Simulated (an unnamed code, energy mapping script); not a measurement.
## MnO (Manganosite): exchange couplings from total energies

Wanted: the magnetic order of MnO (Manganosite), its couplings and an estimate of its ordering temperature, by r²SCAN.

Calculated with the unnamed code; r²SCAN; plane waves, collinear spin, no spin–orbit coupling.

The experiments to compare with:

For MnO, rock salt (powder), “Magnetic structure determination from the magnetic pair distribution function (mPDF): ground state of MnO” (2014, arxiv:1410.6377) quotes earlier work: ordering temperature (Neel temperature) 118 K [literature value from earlier neutron diffraction studies, not measured on this sample].

In doubt: warnings of the run leave room for a lower electronic state (steps 2, 4, 6), so energies may not be the lowest and differences between runs may mislead.

## Step 1: Set-up

It takes space group Fm-3m (No. 225, cubic). Conventional cell: a = 4.446 Å, b = 4.446 Å, c = 4.446 Å, α = 90.00°, β = 90.00°, γ = 90.00°. Nearest to Mn lie 6 O at 2.22 Å. Nearest to O lie 6 Mn at 2.22 Å. Farther neighbours and most contacts between anions are not listed.

Structure file:

```cif
data_structure
_symmetry_space_group_name_H-M 'Fm-3m'
_symmetry_Int_Tables_number 225
_cell_length_a 4.4460
_cell_length_b 4.4460
_cell_length_c 4.4460
_cell_angle_alpha 90.000
_cell_angle_beta 90.000
_cell_angle_gamma 90.000
_cell_volume 87.88
loop_
_atom_site_label
_atom_site_type_symbol
_atom_site_symmetry_multiplicity
_atom_site_Wyckoff_symbol
_atom_site_fract_x
_atom_site_fract_y
_atom_site_fract_z
_atom_site_occupancy
Mn1 Mn 4 a 0.00000 0.00000 0.00000 1
O1 O 4 b 0.50000 0.00000 0.00000 1
```

The meta-GGA has less self-interaction than a GGA and tends to give larger moments than a GGA does.

## Step 2: Order 1: parallel, cell A of 4 atoms

Each cell gets its own parallel run on the same mesh, so that most of the mesh error cancels in the differences.

input.yaml reads:

```yaml
crystal:
  lattice:
    - [0.0, -2.223, -2.223]
    - [0.0, 2.223, -2.223]
    - [4.446, 0.0, 0.0]
  atoms:
    - { symbol: Mn, position: [0.5, 0.5, 0.5], spin: 4.5 }
    - { symbol: Mn, position: [0.0, 0.0, 0.0], spin: 4.5 }
    - { symbol: O, position: [0.5, 0.5, 0.0] }
    - { symbol: O, position: [0.0, 0.0, 0.5] }
magnetization:
  spin_polarized: true
kpoints:
  mp_grid: { grid: [11, 11, 8] }
hamiltonian:
  xc: r2scan
scf:
  occupations: { method: fermi_dirac, width: 0.05 }
output:
  eigenvalues: true
```

Run with:

```bash
> dft run input.yaml --threads 4 --pin off --max-ram 8192MiB --backend cpu --events-out ev --progress --plain --runs-dir out
```

Numbers of over 12 decimals in the logs are rounded to 6 here.

The log of the run:

```text
Engine: dft, aarch64-unknown-linux-gnu
Pseudopotentials: kind: paw
Pseudopotential: Mn, paw, valence charge 15, recommended cutoff 500 eV (meta_gga), Mn.paw
Pseudopotential: O, paw, valence charge 6, recommended cutoff 500 eV (meta_gga), O.paw
Functional definition: r2SCAN
  parameter k0 = 0.174
  parameter k1 = 0.065
  parameter a1 = 4.9479
  exchange = r2scan_x(k0 = k0, k1 = k1, a1 = a1)
  correlation = r2scan_c
Crystal: 4 atoms, lattice volume = 43.942 Å³
Basis set: ecut = 500 eV, 1093 PW (Γ), exchange–correlation on 96×96×144 points (64 copies of the dense FFT grid, shifted against one another)
Bands: 31, of which v1, the nominal top of the filled ones, is band 21 counted from 1 (20 counted from 0)
Symmetry: 32 space group operations
Space group: Fm-3m (ITA 225), of the structure as read, at distance tolerance 3.5e-5 Å
Magnetic group: BNS 225.116 (UNI 1618), of the structure as read, at distance tolerance 3.5e-5 Å
k-points: 105 of 968
Non-local potential: Mn, projectors of the file, l = 0: 3, l = 1: 2, l = 2: 3, l = 3: 1
Non-local potential: O, projectors of the file, l = 0: 2, l = 1: 2, l = 2: 1
PAW form: soft (Blöchl's): semilocal exchange-correlation on the pseudo side does not see the compensation charge
PAW frozen core: Mn, regenerated for the run's functional (the file was generated under x = pbe(κ = 0.804, μ = 0.219515), c = pbe(β = 0.066725))
PAW frozen core: O, regenerated for the run's functional (the file was generated under x = pbe(κ = 0.804, μ = 0.219515), c = pbe(β = 0.066725))
PAW one-centre angular grid: Mn, 590 points (default); XC on 160 Gauss nodes
PAW one-centre angular grid: O, 302 points (default); XC on 160 Gauss nodes
Initial density: superposition of atomic densities (chi_scale 0.1, normalization cell, long waves kept (reshape's long-wave potential 0.00 eV rms))
Starting moments: Σ|m| = 9 μB on 2 of 4 sites
Initial wavefunctions: pseudopotential atomic-orbital guess
Functional: x = r2scan, c = r2scan; τ floored in thin density (d = 2e-4 eV/Å³)
SCF iter   1: F=—  HF=-8947.648595 eV  |F-HF|=—  |Δ(HF+E_count)|=         —  Δρ=1.27e-1 (↑1.27e-1 ↓5.76e-2)  dr2=9.07e0  dr2_τ=2.67e-2  dr2_m=1.22e0  M=9.752 μB ∫|m|=9.752 μB  β_m=1.00  ethr=3.10e-3  ⟨swp⟩=4.7  Hψ=22123  notcnv=0
Mixer restart at iter 1: flushing history
preconditioner: auto → Kerker (q_TF=auto, 2.708 Å⁻¹)  [metal: Δε(μ)=0.015 eV  Ē_g=11.807 eV  σ=0.050 eV  W_gap=0.08  n_scr=14 (ndim 8)  ℏωp=28.6 eV  f_vac=0.000  D(μ)=1.17/eV (n_scr^D=6)]
spin=Collinear: Kerker preconditioning applied to the charge; magnetization (m = ρ↑ − ρ↓) channel mixes plain (no charge-response kernel on spin).
SCF iter   2: F=—  HF=-8946.735946 eV  |F-HF|=—  |Δ(HF+E_count)|=   9.13e-1  Δρ=4.58e-2 (↑4.20e-2 ↓4.58e-2)  dr2=2.81e0  dr2_τ=5.19e-2  dr2_m=1.91e-2  M=9.923 μB ∫|m|=9.923 μB  β_m=1.00  ethr=3.10e-3  ⟨swp⟩=3.0  Hψ=14500  notcnv=0  defer=523  κ⁻¹=1.0e0(r=1)
SCF iter   3: F=—  HF=-8947.015996 eV  |F-HF|=—  |Δ(HF+E_count)|=   2.80e-1  Δρ=2.16e-2 (↑1.59e-2 ↓2.16e-2)  dr2=5.80e-1  dr2_τ=7.31e-3  dr2_m=9.60e-3  M=9.985 μB ∫|m|=9.985 μB  β_m=1.00  ethr=3.10e-3  ⟨swp⟩=2.9  Hψ=12197  notcnv=0  defer=523  κ⁻¹=7.8e-2(r=2)
SCF iter   4: F=—  HF=-8947.184233 eV  |F-HF|=—  |Δ(HF+E_count)|=   1.68e-1  Δρ=1.06e-2 (↑9.86e-3 ↓1.06e-2)  dr2=1.44e-1  dr2_τ=1.99e-3  dr2_m=8.15e-4  M=9.995 μB ∫|m|=9.995 μB  β_m=1.00  ethr=1.38e-3  ⟨swp⟩=2.6  Hψ=12910  notcnv=0  defer=521  κ⁻¹=5.6e-3(r=3)
SCF iter   5: F=—  HF=-8947.198566 eV  |F-HF|=—  |Δ(HF+E_count)|=         —  Δρ=4.91e-3 (↑4.43e-3 ↓4.91e-3)  dr2=2.27e-2  dr2_τ=5.24e-4  dr2_m=1.81e-4  M=9.998 μB ∫|m|=9.998 μB  β_m=1.00  ethr=3.42e-4  ⟨swp⟩=2.5  Hψ=12713  notcnv=0  defer=521
Mixer restart at iter 5: flushing history
SCF iter   6: F=—  HF=-8947.209772 eV  |F-HF|=—  |Δ(HF+E_count)|=   1.12e-2  Δρ=3.71e-3 (↑3.66e-3 ↓3.71e-3)  dr2=1.41e-2  dr2_τ=2.90e-4  dr2_m=6.40e-6  M=9.998 μB ∫|m|=9.998 μB  β_m=1.00  ethr=5.41e-5  ⟨swp⟩=1.6  Hψ=7676  notcnv=0  defer=521  κ⁻¹=1.0e0(r=1)
SCF iter   7: F=—  HF=-8947.226785 eV  |F-HF|=—  |Δ(HF+E_count)|=   1.70e-2  Δρ=1.33e-3 (↑1.33e-3 ↓1.06e-3)  dr2=1.38e-3  dr2_τ=3.81e-5  dr2_m=2.63e-5  M=9.997 μB ∫|m|=9.997 μB  β_m=1.00  ethr=3.35e-5  ⟨swp⟩=2.0  Hψ=11295  notcnv=0  defer=521  κ⁻¹=1.7e-2(r=2)
SCF iter   8: F=—  HF=-8947.227910 eV  |F-HF|=—  |Δ(HF+E_count)|=   1.13e-3  Δρ=6.57e-4 (↑6.57e-4 ↓6.12e-4)  dr2=4.43e-4  dr2_τ=1.05e-5  dr2_m=6.62e-7  M=9.997 μB ∫|m|=9.997 μB  β_m=1.00  ethr=3.28e-6  ⟨swp⟩=1.8  Hψ=7858  notcnv=0  defer=521  κ⁻¹=8.5e-3(r=3)
SCF iter   9: F=—  HF=-8947.228392 eV  |F-HF|=—  |Δ(HF+E_count)|=   4.82e-4  Δρ=2.74e-4 (↑2.74e-4 ↓2.60e-4)  dr2=6.13e-5  dr2_τ=1.61e-6  dr2_m=4.13e-6  M=9.997 μB ∫|m|=9.997 μB  β_m=1.00  ethr=1.06e-6  ⟨swp⟩=2.0  Hψ=8969  notcnv=0  defer=521  κ⁻¹=6.3e-4(r=4)
SCF iter  10: F=—  HF=-8947.228470 eV  |F-HF|=—  |Δ(HF+E_count)|=   7.82e-5  Δρ=1.67e-4 (↑1.57e-4 ↓1.67e-4)  dr2=2.76e-5  dr2_τ=5.20e-7  dr2_m=6.83e-8  M=9.997 μB ∫|m|=9.997 μB  β_m=1.00  ethr=1.46e-7  ⟨swp⟩=2.0  Hψ=8874  notcnv=0  defer=521  κ⁻¹=2.1e-4(r=5)
SCF iter  11: F=—  HF=-8947.228487 eV  |F-HF|=—  |Δ(HF+E_count)|=   1.69e-5  Δρ=6.16e-5 (↑5.00e-5 ↓6.16e-5)  dr2=3.52e-6  dr2_τ=5.80e-8  dr2_m=2.06e-7  M=9.997 μB ∫|m|=9.997 μB  β_m=1.00  ethr=6.57e-8  ⟨swp⟩=2.1  Hψ=9193  notcnv=0  defer=521  κ⁻¹=6.9e-5(r=6)
SCF iter  12: F=—  HF=-8947.228490 eV  |F-HF|=—  |Δ(HF+E_count)|=   2.42e-6  Δρ=1.63e-5 (↑1.58e-5 ↓1.63e-5)  dr2=1.26e-7  dr2_τ=1.08e-8  dr2_m=2.12e-9  M=9.997 μB ∫|m|=9.997 μB  β_m=1.00  ethr=8.37e-9  ⟨swp⟩=2.0  Hψ=9169  notcnv=0  defer=521  κ⁻¹=1.9e-5(r=7)
SCF iter  13: F=—  HF=-8947.228490 eV  |F-HF|=—  |Δ(HF+E_count)|=   6.99e-7  Δρ=7.90e-6 (↑7.90e-6 ↓7.84e-6)  dr2=2.55e-8  dr2_τ=2.57e-9  dr2_m=9.08e-11  M=9.997 μB ∫|m|=9.997 μB  β_m=1.00  ethr=2.99e-10  ⟨swp⟩=2.0  Hψ=10934  notcnv=0  defer=521  κ⁻¹=6.6e-7(r=8)
SCF iter  14: F=—  HF=-8947.228491 eV  |F-HF|=—  |Δ(HF+E_count)|=   2.69e-7  Δρ=5.80e-6 (↑4.26e-6 ↓5.80e-6)  dr2=2.42e-8  dr2_τ=9.46e-10  dr2_m=6.17e-10  M=9.997 μB ∫|m|=9.997 μB  β_m=1.00  ethr=6.07e-11  ⟨swp⟩=2.0  Hψ=10931  notcnv=0  defer=521  κ⁻¹=1.8e-7(r=8)
SCF iter  15: F=—  HF=-8947.228491 eV  |F-HF|=—  |Δ(HF+E_count)|=   4.68e-8  Δρ=4.12e-6 (↑3.61e-6 ↓4.12e-6)  dr2=1.31e-8  dr2_τ=5.43e-10  dr2_m=1.16e-10  M=9.997 μB ∫|m|=9.997 μB  β_m=1.00  ethr=5.76e-11  ⟨swp⟩=1.6  Hψ=7766  notcnv=0  defer=521  κ⁻¹=1.2e-6(r=8)
SCF iter  16: F=-8947.228491 eV  HF=-8947.228491 eV  |F-HF|=1.78e-9  |Δ(HF+E_count)|=   8.91e-8  Δρ=2.14e-6 (↑2.14e-6 ↓2.14e-6)  dr2=6.72e-9  dr2_τ=1.23e-10  dr2_m=3.22e-11  M=9.997 μB ∫|m|=9.997 μB  ethr=3.11e-11  ⟨swp⟩=5.7  Hψ=23503  notcnv=0
SCF 1 converged in 16 iterations: F = -8947.228491 eV  dr2 = 6.72e-9
  greatest PAW one-centre occupation: 1.006 electrons in one spin orbital (limit 2), on the Mn atom at site 1 (counted from 0), in its partial waves of l = 1
WARN: an SCF from antiferromagnetic starting moments (-4.60, 4.60, 0.00, 0.00 Bohr magnetons, atom by atom) was not made, by what the run has read of turns of its moments that order reads lower: the deck asks for what bars it, or types moments that do (magnetization.spin_polarized, in the input reference, names some of the keys), or the run goes by scf.lower_state_search: light, the default, which as a rule tries one only behind a close that has lost an order of both signs, or on which an open d or half-filled 4f shell of a PAW file has lost a moment that was set nearer to Hund's than to what is left; [rest of the remark cut]
this state was not tested for a lower state beside it, because the mixer in use, unlike msr1, does not test its closes by its own steps (another_mixer; see scf.mixing.algorithm and scf.lower_state_search)
SCF converged after 16 iterations
Magnetization: 9.9967 μB (25.9984 up, 16.0016 down)
Absolute magnetization: 9.9967 μB (∫|ρ↑−ρ↓|, with the PAW one-centre terms)
Spin contamination: 0.0091 ħ² per cell (⟨S²⟩ above its minimum at these occupations)
Per-site moments (μB) at R_I (Å): [(4.264034, 0.9169875), (4.264034, 0.9169875), (0.259323, 0.9169875), (0.259323, 0.9169875)]
Free energy (F): -8947.228491 eV
Harris-Foulkes:  -8947.228491 eV  (|F-HF|=1.78e-9)
Internal energy: -8947.227485 eV  (E = F + TS)
E sigma→0 (E₀):  -8947.227988 eV
Entropy (-TS):   -0.001006 eV (-0.252 meV/atom)
Fermi energy:    13.292360 eV
--- Per-component energies (eV) ---
  E_band       = -538.836255
  E_kinetic    = 951.031813
  E_local      = -4477.307731  (includes V_loc(G=0)·N_el)
  E_nonlocal   = 611.968788
  E_hartree    = 1800.219920
  E_xc         = -360.759809
  E_vxc        = -525.692766  (∫ρ·V_xc dr)
  E_paw        = -2960.767446  (= ΣΔE_a)
  E_vpaw       = -734.309083  (= ΣTr[D̂ρ^β])
  E_aug_tail   = 0.001987  (compensation charges beyond the density's cutoff)
  E_vtau       = 35.031122  (kinetic-family band-sum trace: ∫τ·v_τ [+ j·A + Jᵃ·Aᵃ] dr)
  E_ewald      = -4510.985038
  E_core_change = -0.629968  (= ΣΔE_core)
  E_smearing   = -0.001006  (= −TS)
  E_closure    = -0.000000  (closes the sum)
  Σ components = -8947.228491   (vs F -8947.228491, Δ=0.00e0)
--- Band table (eV; the first three rows and the last of 210) ---
  k-point 0 ↑: bands = [... 17 lower, 9.6081, 9.6081, 9.6082, 10.1126, 10.1126, 10.5144, 10.7159, 10.7159, ... 6 higher]
  k-point 1 ↑: bands = [... 17 lower, 9.5710, 9.9091, 9.9091, 10.1276, 10.4987, 10.6153, 10.7466, 10.7466, ... 6 higher]
  k-point 2 ↑: bands = [... 17 lower, 9.4662, 10.1702, 10.2859, 10.2859, 10.4542, 10.8101, 10.8101, 11.0231, ... 6 higher]
  k-point 104 ↓: bands = [... 17 lower, 15.6194, 15.6323, 15.6323, 16.6559, 16.6559, 16.8970, 16.8970, 17.4459, ... 6 higher]
```

Wall time 15 s (4 threads of Arm Neoverse V1, shared host); peak memory 0.62 GiB.

Spin moment in the sphere by atom:

```csv
atom,spin moment in the sphere (μB)
Mn1,4.26
Mn2,4.26
O3,0.26
O4,0.26
```

The run ends ferromagnetic.

## Step 3: Run 2 (compensated +−; cell A, 4 atoms)

This order reverses 8 of the 12 neighbours at 3.14 Å, 0 of the 6 neighbours at 4.45 Å and 16 of the 24 neighbours at 5.45 Å, counted for an average magnetic atom.

Changes to input.yaml since step 2:

```diff
@@ -7,3 +7,3 @@
     - { symbol: Mn, position: [0.5, 0.5, 0.5], spin: 4.5 }
-    - { symbol: Mn, position: [0.0, 0.0, 0.0], spin: 4.5 }
+    - { symbol: Mn, position: [0.0, 0.0, 0.0], spin: -4.5 }
     - { symbol: O, position: [0.5, 0.5, 0.0] }
```

The log of the run:

```text
[...]
Crystal: 4 atoms, lattice volume = 43.942 Å³
Basis set: ecut = 500 eV, 1093 PW (Γ), exchange–correlation on 96×96×144 points (64 copies of the dense FFT grid, shifted against one another)
Bands: 31, of which v1, the nominal top of the filled ones, is band 21 counted from 1 (20 counted from 0)
Symmetry: 16 space group operations
[...]
k-points: 105 of 968
[...]
Starting moments: Σ|m| = 9 μB on 2 of 4 sites
Starting magnetic order: antiferromagnet; a translation exchanges its spin sublattices: spin-degenerate at every k-point
[...]
SCF iter   1: F=—  HF=-8947.811067 eV  |F-HF|=—  |Δ(HF+E_count)|=         —  Δρ=9.70e-2 (↑9.70e-2 ↓9.70e-2)  dr2=8.77e0  dr2_τ=1.77e-2  dr2_m=1.18e0  M=0.000 μB ∫|m|=9.425 μB  β_m=0.30  ethr=3.10e-3  ⟨swp⟩=4.3  Hψ=11446  notcnv=0  defer=30
[...]
SCF iter  13: F=-8947.339577 eV  HF=-8947.339577 eV  |F-HF|=9.02e-10  |Δ(HF+E_count)|=   8.86e-8  Δρ=1.92e-6 (↑1.92e-6 ↓1.92e-6)  dr2=3.89e-10  dr2_τ=6.85e-11  dr2_m=1.27e-9  M=0.000 μB ∫|m|=9.583 μB  ethr=8.71e-11  ⟨swp⟩=4.0  Hψ=9949  notcnv=0
SCF 1 converged in 13 iterations: F = -8947.339577 eV  dr2 = 3.89e-10
[...]
SCF converged after 13 iterations
Magnetization: 0.0000 μB (21.0000 up, 21.0000 down)
Absolute magnetization: 9.5834 μB (∫|ρ↑−ρ↓|, with the PAW one-centre terms)
[...]
Per-site moments (μB) at R_I (Å): [(4.241999, 0.9169875), (-4.241999, 0.9169875), (-0.090484, 0.9169875), (0.090484, 0.9169875)]
Free energy (F): -8947.339577 eV
[...]
Internal energy: -8947.339553 eV  (E = F + TS)
E sigma→0 (E₀):  -8947.339565 eV
Entropy (-TS):   -0.000024 eV (-0.006 meV/atom)
Fermi energy:    13.550000 eV
[...]
--- Band table (eV; the first three rows and the last of 210) ---
  k-point 0 ↑: bands = [... 17 lower, 10.0159, 10.0159, 10.2189, 10.3740, 13.7562, 14.1593, 15.9275, 15.9275, ... 6 higher]
  k-point 1 ↑: bands = [... 17 lower, 10.2200, 10.2384, 10.2384, 10.7417, 14.1376, 14.1449, 15.9641, 15.9641, ... 6 higher]
  k-point 2 ↑: bands = [... 17 lower, 10.2226, 10.5428, 10.5428, 11.0830, 14.1099, 15.0118, 16.0138, 16.0530, ... 6 higher]
  k-point 104 ↓: bands = [... 17 lower, 10.4637, 10.6352, 10.7713, 12.0356, 15.4443, 15.4719, 16.5185, 16.7889, ... 6 higher]
```

Wall time 8.6 s (4 threads); peak memory 0.63 GiB.

Spin moment in the sphere by atom:

```csv
atom,spin moment in the sphere (μB)
Mn1,4.24
Mn2,-4.24
O3,-0.09
O4,0.09
```

The run ends antiferromagnetic, 55.79 meV a magnetic atom below the parallel order of its cell.

## Step 4: Run 3 (parallel; cell B, 4 atoms)

The parallel order again, as the reference for this cell.

This run holds the same structure in another cell (c 4.446 → 5.445 Å, α 90.0 → 73.2°, β 90.0 → 73.2°, γ 90.0 → 60.0°).

input.yaml, the sections that differ from step 3:

```yaml
crystal:
  lattice:
    - [0.0, -2.223, -2.223]
    - [-2.223, 0.0, -2.223]
    - [2.223, 2.223, -4.446]
  atoms:
    - { symbol: Mn, position: [0.5, 0.5, 0.5], spin: 4.5 }
    - { symbol: Mn, position: [0.0, 0.0, 0.0], spin: 4.5 }
    - { symbol: O, position: [0.75, 0.75, 0.75] }
    - { symbol: O, position: [0.25, 0.25, 0.25] }
kpoints:
  mp_grid: { grid: [13, 13, 13] }
# magnetization, hamiltonian, scf, output: as in step 3
```

The log of the run:

```text
[...]
Crystal: 4 atoms, lattice volume = 43.942 Å³
Basis set: ecut = 500 eV, 1105 PW (Γ), exchange–correlation on 96×96×160 points (64 copies of the dense FFT grid, shifted against one another)
Bands: 31, of which v1, the nominal top of the filled ones, is band 21 counted from 1 (20 counted from 0)
Symmetry: 24 space group operations
[...]
k-points: 231 of 2197
[...]
k-point 0 ↑: bands = [... 17 lower, 9.6078, 9.6078, 10.1124, 10.1124, 10.4584, 10.4584, 10.9688, 13.0586, ... 6 higher]
  k-point 1 ↑: bands = [... 17 lower, 9.6447, 9.7275, 10.2536, 10.2536, 10.4459, 10.4459, 10.9459, 13.1283, ... 6 higher]
  k-point 2 ↑: bands = [... 17 lower, 9.6925, 9.8621, 10.4093, 10.4093, 10.5517, 10.5517, 10.8809, 13.0419, ... 6 higher]
  k-point 230 ↓: bands = [... 17 lower, 15.2818, 16.2463, 16.3722, 16.6433, 16.7110, 16.9354, 16.9677, 17.5993, ... 6 higher]
[key lines of the parts left out:]
SCF converged after 16 iterations
Magnetization: 9.9973 μB (25.9987 up, 16.0013 down)
Free energy (F): -8947.228433 eV
Fermi energy:    13.290012 eV
```

Wall time 28 s (4 threads); peak memory 0.88 GiB; 1.8 min of CPU time.

The run ends ferromagnetic. For each magnetic atom its energy differs from the parallel run of the first cell by 0.02 meV, an error that one common reference would have brought in.

## Step 5: Order 4: compensated +−, cell B of 4 atoms

This order reverses 6 of the 12 neighbours at 3.14 Å, 6 of the 6 neighbours at 4.45 Å and 12 of the 24 neighbours at 5.45 Å, counted for an average magnetic atom.

Changes to input.yaml since step 4:

```diff
@@ -7,3 +7,3 @@
     - { symbol: Mn, position: [0.5, 0.5, 0.5], spin: 4.5 }
-    - { symbol: Mn, position: [0.0, 0.0, 0.0], spin: 4.5 }
+    - { symbol: Mn, position: [0.0, 0.0, 0.0], spin: -4.5 }
     - { symbol: O, position: [0.75, 0.75, 0.75] }
```

The log of the run:

```text
[...]
Crystal: 4 atoms, lattice volume = 43.942 Å³
Basis set: ecut = 500 eV, 1105 PW (Γ), exchange–correlation on 96×96×160 points (64 copies of the dense FFT grid, shifted against one another)
Bands: 31, of which v1, the nominal top of the filled ones, is band 21 counted from 1 (20 counted from 0)
Symmetry: 12 space group operations
[...]
k-points: 231 of 2197
[...]
k-point 0 ↑: bands = [... 17 lower, 10.0182, 10.2787, 11.5930, 11.5930, 13.8364, 15.6637, 15.7157, 15.7157, ... 6 higher]
  k-point 1 ↑: bands = [... 17 lower, 10.0215, 10.3093, 11.6338, 11.6338, 13.9423, 15.6356, 15.7116, 15.7116, ... 6 higher]
  k-point 2 ↑: bands = [... 17 lower, 10.0290, 10.3562, 11.7402, 11.7402, 14.2306, 15.5629, 15.7004, 15.7004, ... 6 higher]
  k-point 230 ↓: bands = [... 17 lower, 10.5897, 10.6765, 11.8707, 12.0005, 15.8464, 15.8640, 16.2301, 17.0514, ... 6 higher]
[key lines of the parts left out:]
SCF converged after 12 iterations
Magnetization: 0.0000 μB (21.0000 up, 21.0000 down)
Free energy (F): -8947.441028 eV
Fermi energy:    13.112563 eV
```

It took 15 s on 4 threads; peak memory 0.84 GiB.

The run ends antiferromagnetic, 106.54 meV a magnetic atom below the parallel order of its cell.

## Step 6: Order 5: parallel, cell C of 6 atoms

A new cell needs its own zero of energy.

input.yaml, the sections that differ from step 5:

```yaml
crystal:
  lattice:
    - [0.0, 2.223, 2.223]
    - [-2.223, 0.0, -2.223]
    - [-4.446, -4.446, 4.446]
  atoms:
    - { symbol: Mn, position: [0.0, 0.0, 0.0], spin: 4.5 }
    - { symbol: Mn, position: [0.333333333, 0.666666667, 0.666666667], spin: 4.5 }
    - { symbol: Mn, position: [0.666666667, 0.333333333, 0.333333333], spin: 4.5 }
    - { symbol: O, position: [0.666666667, 0.333333333, 0.833333333] }
    - { symbol: O, position: [0.0, 0.0, 0.5] }
    - { symbol: O, position: [0.333333333, 0.666666667, 0.166666667] }
kpoints:
  mp_grid: { grid: [13, 13, 5] }
# magnetization, hamiltonian, scf, output: as in step 5
```

The log of the run:

```text
[...]
Crystal: 6 atoms, lattice volume = 65.913 Å³
Basis set: ecut = 500 eV, 1661 PW (Γ), exchange–correlation on 96×96×240 points (64 copies of the dense FFT grid, shifted against one another)
Bands: 46, of which v1, the nominal top of the filled ones, is band 32 counted from 1 (31 counted from 0)
Symmetry: 36 space group operations
[...]
k-points: 91 of 845
[...]
k-point 0 ↑: bands = [... 28 lower, 10.1126, 10.2474, 10.2474, 10.2474, 10.2474, 10.6211, 10.6211, 12.6386, ... 10 higher]
  k-point 1 ↑: bands = [... 28 lower, 10.0858, 10.3771, 10.3771, 10.3975, 10.4656, 10.4656, 10.8255, 12.1890, ... 10 higher]
  k-point 2 ↑: bands = [... 28 lower, 10.0161, 10.1933, 10.4493, 10.4493, 10.9518, 11.0558, 11.0558, 11.6490, ... 10 higher]
  k-point 90 ↓: bands = [... 28 lower, 15.9385, 16.1424, 16.7093, 16.7413, 16.7555, 16.8407, 16.9034, 16.9687, ... 10 higher]
[key lines of the parts left out:]
SCF converged after 16 iterations
Magnetization: 14.9957 μB (38.9979 up, 24.0021 down)
Free energy (F): -13420.842613 eV
Fermi energy:    13.293348 eV
```

Wall time 26 s (4 threads); peak memory 0.88 GiB.

The run ends ferromagnetic. For each magnetic atom its energy differs from the parallel run of the first cell by 0.03 meV, an error that one common reference would have brought in.

[end of part 1 of 2]

[Logs and program files are shortened in this print: banners, set-up blocks, solver, clock and traceback lines can be left out without a mark of their own.]

[Logs are printed without paths, hosts, clocks, repeated set-up lines and the standing remarks that a program may print on its own settings, such as how far it seeks lower states.]

[Hosts, paths, dates, database ids (printed as entryN), source tags and the programs' standing remarks are cut or masked in the printed files.]

[Where a cell is said to come from a database of computed structures, the database is the Materials Project.]
